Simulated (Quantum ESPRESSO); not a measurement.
## Band extrema and thermoelectric coefficients of GaAs

Wanted: the gap, valleys, effective masses and constant-relaxation-time transport of GaAs.

Method: DFT PBEsol, scalar-relativistic, plane waves, GBRV ultrasoft pseudopotentials, in Quantum ESPRESSO 7.5.

Experimental background.

For GaAs, zincblende (commercial semi-insulating (001) wafer, relaxed), “Investigation of Radiation Effect on Structural and Optical Properties of GaAs under High-Energy Electron Irradiation” (2022, pmc:9457441) gives, by high-resolution XRD, reciprocal space mapping: lattice constant a (cubic a from (004) reciprocal space maps; peak position was aligned …) 5.653 Å [Peak position aligned to 66.049 deg for all samples, so the value is effectively fixed by …].

For GaAs, zincblende (semi-insulating GaAs(001) reference substrate, 300 K), “Evidence of valence band perturbations in GaAsN/GaAs(001): A combined variable-angle spectroscopic ellipsometry and modulated photoreflectance investigation” (2008, arxiv:0805.2212) gives, by modulated photoreflectance, low-field lineshape fit: band gap (direct gap E0 at Gamma from PR) 1.418 ± 0.005 eV.

## 1. Set-up

Symmetry: F-43m, No. 216, cubic system. The conventional cell has a = 5.653 Å, b = 5.653 Å, c = 5.653 Å, α = 90.00°, β = 90.00°, γ = 90.00°. Nearest to As lie 4 Ga at 2.45 Å. Nearest to Ga lie 4 As at 2.45 Å. Farther neighbours are not listed.

## 2. A first look on a coarse mesh

A coarse mesh with broad smearing shows cheaply whether there is a gap and how far the cell is from rest. The later settings follow from it.

The input, probe.in:

```
&CONTROL
  calculation = 'scf'
  prefix      = 'x'
  outdir      = './tmp'
  pseudo_dir  = './pseudo'
  tprnfor     = .true.
  tstress     = .true.
  verbosity   = 'high'
/
&SYSTEM
  ibrav       = 0
  nat         = 2
  ntyp        = 2
  ecutwfc     = 45.0
  ecutrho     = 270.0
  occupations = 'smearing'
  smearing    = 'gaussian'
  degauss     = 0.01
/
&ELECTRONS
  conv_thr         = 1.0d-07
  mixing_beta      = 0.7
  electron_maxstep = 100
/
ATOMIC_SPECIES
 As     74.9216  As.upf
 Ga     69.7230  Ga.upf
CELL_PARAMETERS angstrom
     0.000000000    2.826500000    2.826500000
     2.826500000    0.000000000    2.826500000
     2.826500000    2.826500000    0.000000000
ATOMIC_POSITIONS crystal
 As     0.000000000   0.000000000   0.000000000
 Ga     0.250000000   0.250000000   0.250000000
K_POINTS automatic
 6 6 6 0 0 0
```

On the command line:

```console
$ OMP_NUM_THREADS=1 mpirun -n 4 pw.x -nk 4 -in probe.in > probe.out
```

The program printed:

```text
Program PWSCF v.7.5

     This program is part of the open-source Quantum ESPRESSO suite
     for quantum simulation of materials; please cite
         "P. Giannozzi et al., J. Phys.:Condens. Matter 21 395502 (2009);
         "P. Giannozzi et al., J. Phys.:Condens. Matter 29 465901 (2017);
         "P. Giannozzi et al., J. Chem. Phys. 152 154105 (2020);
     in publications or presentations arising from this work. More details at

     Message from routine setup:
     using ibrav=0 with symmetry is DISCOURAGED, use correct ibrav instead

     G-vector sticks info
     --------------------
     sticks:   dense  smooth     PW     G-vecs:    dense   smooth      PW
     Sum        1069     703    211                22995    12387    2109

     Using Slab Decomposition

     bravais-lattice index     =            0
     lattice parameter (alat)  =       7.5538  a.u.
     unit-cell volume          =     304.7709 (a.u.)^3
     number of atoms/cell      =            2
     number of atomic types    =            2
     number of electrons       =        24.00
     number of Kohn-Sham states=           16
     kinetic-energy cutoff     =      45.0000  Ry
     charge density cutoff     =     270.0000  Ry
     scf convergence threshold =      1.0E-07
     mixing beta               =       0.7000
     number of iterations used =            8  plain     mixing
     Exchange-correlation= SLA  PW   PSX  PSC
                           (   1   4  10   8   0   0   0)

     celldm(1)=   7.553754  celldm(2)=   0.000000  celldm(3)=   0.000000
     celldm(4)=   0.000000  celldm(5)=   0.000000  celldm(6)=   0.000000

     crystal axes: (cart. coord. in units of alat)
               a(1) = (   0.000000   0.707107   0.707107 )
               a(2) = (   0.707107   0.000000   0.707107 )
               a(3) = (   0.707107   0.707107   0.000000 )

     reciprocal axes: (cart. coord. in units 2 pi/alat)
               b(1) = ( -0.707107  0.707107  0.707107 )
               b(2) = (  0.707107 -0.707107  0.707107 )
               b(3) = (  0.707107  0.707107 -0.707107 )

     PseudoPot. # 1 for As read from file:
     ./pseudo/As.upf
     Pseudo is Ultrasoft + core correction, Zval =  5.0
     Using radial grid of  875 points,  6 beta functions with:
                l(1) =   0
                l(2) =   0
                l(3) =   1
                l(4) =   1
                l(5) =   2
                l(6) =   2
     Q(r) pseudized with  8 coefficients,  rinner =    1.300   1.300   1.300
                                                       1.300   1.300

     PseudoPot. # 2 for Ga read from file:
     ./pseudo/Ga.upf
     Pseudo is Ultrasoft + core correction, Zval = 19.0
     Using radial grid of  871 points,  6 beta functions with:
                l(1) =   0
                l(2) =   0
                l(3) =   1
                l(4) =   1
                l(5) =   2
                l(6) =   2
     Q(r) pseudized with  8 coefficients,  rinner =    1.250   1.250   1.250
                                                       1.250   1.250

     atomic species   valence    mass     pseudopotential
     As                5.00    74.92160     As( 1.00)
     Ga               19.00    69.72300     Ga( 1.00)

     24 Sym. Ops. (no inversion) found

                                    s                        frac. trans.

      isym =  1     identity

 cryst.   s( 1) = (     1          0          0      )
                  (     0          1          0      )
                  (     0          0          1      )

 cart.    s( 1) = (  1.0000000 -0.0000000  0.0000000 )
                  ( -0.0000000  1.0000000  0.0000000 )
                  ( -0.0000000  0.0000000  1.0000000 )

      isym =  2     180 deg rotation - cart. axis [0,0,1]

 cryst.   s( 2) = (     0          1         -1      )
                  (     1          0         -1      )
                  (     0          0         -1      )

 cart.    s( 2) = ( -1.0000000  0.0000000  0.0000000 )
                  (  0.0000000 -1.0000000  0.0000000 )
                  (  0.0000000 -0.0000000  1.0000000 )

      isym =  3     180 deg rotation - cart. axis [0,1,0]

 cryst.   s( 3) = (     0         -1          1      )
                  (     0         -1          0      )
                  (     1         -1          0      )

 cart.    s( 3) = ( -1.0000000 -0.0000000 -0.0000000 )
                  (  0.0000000  1.0000000 -0.0000000 )
                  (  0.0000000  0.0000000 -1.0000000 )

      isym =  4     180 deg rotation - cart. axis [1,0,0]

 cryst.   s( 4) = (    -1          0          0      )
                  (    -1          0          1      )
                  (    -1          1          0      )

 cart.    s( 4) = (  1.0000000  0.0000000 -0.0000000 )
                  ( -0.0000000 -1.0000000 -0.0000000 )
                  ( -0.0000000 -0.0000000 -1.0000000 )

      isym =  5     120 deg rotation - cart. axis [-1,-1,-1]

 cryst.   s( 5) = (     0          0          1      )
[...]
cart.    s( 5) = (  0.0000000  1.0000000 -0.0000000 )
[...]
isym =  6     120 deg rotation - cart. axis [-1,1,1]

 cryst.   s( 6) = (     1         -1          0      )
[...]
cart.    s( 6) = ( -0.0000000 -1.0000000 -0.0000000 )
[...]
isym =  7     120 deg rotation - cart. axis [1,1,-1]

 cryst.   s( 7) = (    -1          1          0      )
[...]
cart.    s( 7) = ( -0.0000000  1.0000000  0.0000000 )
[...]
isym =  8     120 deg rotation - cart. axis [1,-1,1]

 cryst.   s( 8) = (     0          0         -1      )
[...]
cart.    s( 8) = (  0.0000000 -1.0000000  0.0000000 )
[...]
isym =  9     120 deg rotation - cart. axis [1,1,1]

 cryst.   s( 9) = (     0          1          0      )
[...]
cart.    s( 9) = ( -0.0000000  0.0000000  1.0000000 )
[...]
isym = 10     120 deg rotation - cart. axis [-1,1,-1]

 cryst.   s(10) = (    -1          0          1      )
[...]
cart.    s(10) = (  0.0000000 -0.0000000  1.0000000 )
[...]
isym = 11     120 deg rotation - cart. axis [1,-1,-1]

 cryst.   s(11) = (     1          0         -1      )
[...]
cart.    s(11) = (  0.0000000  0.0000000 -1.0000000 )
[...]
isym = 12     120 deg rotation - cart. axis [-1,-1,1]

 cryst.   s(12) = (     0         -1          0      )
[...]
-86.9674 -86.9669 -86.9669  -7.6037  -7.5741  -7.5741  -7.4997  -7.4997
    -5.2679   4.4285   6.7858   6.7858   8.7480  11.4151  11.4151  11.7893

     occupation numbers
     1.0000   1.0000   1.0000   1.0000   1.0000   1.0000   1.0000   1.0000
     1.0000   1.0000   1.0000   1.0000   0.0000   0.0000   0.0000   0.0000

          k = 0.2357 0.2357-0.2357 (  1540 PWs)   bands (ev):

   -86.9676 -86.9670 -86.9670  -7.6444  -7.5641  -7.5641  -7.4978  -7.4978
    -4.4334   1.7522   6.2374   6.2374   8.3143  11.8232  11.8232  14.3253

     occupation numbers
     1.0000   1.0000   1.0000   1.0000   1.0000   1.0000   1.0000   1.0000
     1.0000   1.0000   1.0000   1.0000   0.0000   0.0000   0.0000   0.0000

          k =-0.3536-0.3536 0.3536 (  1538 PWs)   bands (ev):

   -86.9673 -86.9671 -86.9671  -7.6625  -7.5604  -7.5604  -7.4954  -7.4954
    -3.8088   0.4831   6.0221   6.0221   8.0939  11.7535  11.7535  14.7742

     occupation numbers
     1.0000   1.0000   1.0000   1.0000   1.0000   1.0000   1.0000   1.0000
     1.0000   1.0000   1.0000   1.0000   0.0000   0.0000   0.0000   0.0000

          k = 0.2357 0.0000-0.0000 (  1531 PWs)   bands (ev):

[...]
occupation numbers
[...]
k = 0.3536 0.1179-0.1179 (  1549 PWs)   bands (ev):

[...]
occupation numbers
[...]
k =-0.2357-0.4714 0.4714 (  1555 PWs)   bands (ev):

[...]
occupation numbers
[...]
k =-0.1179-0.3536 0.3536 (  1557 PWs)   bands (ev):

[...]
occupation numbers
[...]
k = 0.0000-0.2357 0.2357 (  1558 PWs)   bands (ev):

[...]
occupation numbers
[...]
k = 0.4714 0.0000-0.0000 (  1552 PWs)   bands (ev):

[...]
occupation numbers
[...]
k =-0.1179-0.5893 0.5893 (  1553 PWs)   bands (ev):

[...]
occupation numbers
[...]
k =-0.0000-0.4714 0.4714 (  1550 PWs)   bands (ev):

[...]
occupation numbers
[...]
k =-0.7071 0.0000 0.0000 (  1588 PWs)   bands (ev):

[...]
occupation numbers
[...]
k =-0.2357-0.4714 0.7071 (  1564 PWs)   bands (ev):

[...]
occupation numbers
[...]
k =-0.1179-0.3536 0.5893 (  1556 PWs)   bands (ev):

   -86.9675 -86.9674 -86.9673  -7.6758  -7.5519  -7.5404  -7.5077  -7.4957
    -3.2542   0.6384   3.4674   4.6844  10.7278  11.4373  13.3253  14.5191

     occupation numbers
     1.0000   1.0000   1.0000   1.0000   1.0000   1.0000   1.0000   1.0000
     1.0000   1.0000   1.0000   1.0000   0.0000   0.0000   0.0000   0.0000

          k =-0.7071 0.2357 0.0000 (  1558 PWs)   bands (ev):

   -86.9676 -86.9675 -86.9672  -7.6849  -7.5436  -7.5341  -7.5149  -7.4920
    -3.0189   0.4494   3.7880   3.9281  10.3499  10.5624  14.2314  14.5240

     occupation numbers
     1.0000   1.0000   1.0000   1.0000   1.0000   1.0000   1.0000   1.0000
     1.0000   1.0000   1.0000   1.0000   0.0000   0.0000   0.0000   0.0000

     the Fermi energy is     7.4151 ev

!    total energy              =    -455.01945922 Ry
     estimated scf accuracy    <       0.00000004 Ry
     smearing contrib. (-TS)   =      -0.00000574 Ry
     internal energy E=F+TS    =    -455.01945348 Ry

     The total energy is F=E-TS. E is the sum of the following terms:
     one-electron contribution =    -407.06172410 Ry
     hartree contribution      =     211.28346881 Ry
     xc contribution           =     -79.31115535 Ry
     ewald contribution        =    -179.93004284 Ry

     convergence has been achieved in  10 iterations

     Forces acting on atoms (cartesian axes, Ry/au):

     atom    1 type  1   force =     0.00000000    0.00000000    0.00000000
     atom    2 type  2   force =     0.00000000    0.00000000   -0.00000000
     The non-local contrib.  to forces
     atom    1 type  1   force =    -0.00000000   -0.00000000   -0.00000000
     atom    2 type  2   force =     0.00000000    0.00000000    0.00000000
     The ionic contribution  to forces
     atom    1 type  1   force =     0.00000000    0.00000000    0.00000000
     atom    2 type  2   force =    -0.00000000    0.00000000   -0.00000000
     The local contribution  to forces
     atom    1 type  1   force =     0.00000000    0.00000000   -0.00000000
     atom    2 type  2   force =     0.00000000    0.00000000    0.00000000
     The core correction contribution to forces
     atom    1 type  1   force =     0.00000000    0.00000000    0.00000000
     atom    2 type  2   force =     0.00000000    0.00000000    0.00000000
     The Hubbard contrib.    to forces
     atom    1 type  1   force =     0.00000000    0.00000000    0.00000000
     atom    2 type  2   force =     0.00000000    0.00000000    0.00000000
     The SCF correction term to forces
     atom    1 type  1   force =     0.00000000    0.00000000    0.00000000
     atom    2 type  2   force =     0.00000000   -0.00000000    0.00000000

     Total force =     0.000000     Total SCF correction =     0.000000

     Computing stress (Cartesian axis) and pressure

          total   stress  (Ry/bohr**3)                   (kbar)     P=       -2.90
  -0.00001974  -0.00000000  -0.00000000           -2.90       -0.00       -0.00
  -0.00000000  -0.00001974  -0.00000000           -0.00       -2.90       -0.00
  -0.00000000  -0.00000000  -0.00001974           -0.00       -0.00       -2.90

     kinetic stress (kbar)   8756.93     -0.00      0.00
                               -0.00   8756.93     -0.00
                                0.00     -0.00   8756.93

     local   stress (kbar)  -7904.98      0.00      0.00
                                0.00  -7904.98      0.00
                                0.00      0.00  -7904.98

     nonloc. stress (kbar)   1410.81      0.00     -0.00
                                0.00   1410.81      0.00
                                0.00      0.00   1410.81

     hartree stress (kbar)  33993.69      0.00      0.00
                                0.00  33993.69      0.00
                                0.00      0.00  33993.69

     exc-cor stress (kbar)   9903.72      0.00     -0.00
                                0.00   9903.72     -0.00
                               -0.00     -0.00   9903.72

     corecor stress (kbar) -17213.88     -0.00      0.00
                               -0.00 -17213.88     -0.00
                                0.00     -0.00 -17213.88

     ewald   stress (kbar) -28949.20      0.00      0.00
                                0.00 -28949.20      0.00
                                0.00      0.00 -28949.20

     hubbard stress (kbar)      0.00      0.00      0.00
                                0.00      0.00      0.00
                                0.00      0.00      0.00

     DFT-D   stress (kbar)      0.00      0.00      0.00
[...]
XDM     stress (kbar)      0.00      0.00      0.00
[...]
dft-nl  stress (kbar)      0.00      0.00      0.00
                                0.00      0.00      0.00
                                0.00      0.00      0.00

     TS-vdW  stress (kbar)      0.00      0.00      0.00
                                0.00      0.00      0.00
                                0.00      0.00      0.00

     MDB     stress (kbar)      0.00      0.00      0.00
                                0.00      0.00      0.00
                                0.00      0.00      0.00

     3D-RISM stress (kbar)      0.00      0.00      0.00
                                0.00      0.00      0.00
                                0.00      0.00      0.00

     Writing all to output data dir ./tmp/x.save/ :
     XML data file, charge density, pseudopotentials, collected wavefunctions

   JOB DONE.
```

The job ended after 4.4 s (4 MPI ranks of Arm Neoverse V1, shared host; peak memory 0.08 GiB).

Numbers from this step:

| Property | Result |
| --- | --- |
| free energy | -6190.8551 eV |
| energy per atom | -3095.4275 eV |
| volume per atom | 22.58 Å³ |
| pressure | -0.29 GPa |
| gap on the ground-state mesh | 0.4503 eV |

The cell starts near rest (-0.3 GPa), and the mesh shows a gap of 0.45 eV.

(Continued in part 2 of 7.)

[Launcher and loader lines and one remark on files are left out of these logs.]

[Logs are printed without paths, hosts, clocks, repeated set-up lines and the standing remarks that a program may print on its own settings, such as how far it seeks lower states.]

[Hosts, paths, dates, database ids (printed as entryN), source tags and the programs' standing remarks are cut or masked in the printed files.]
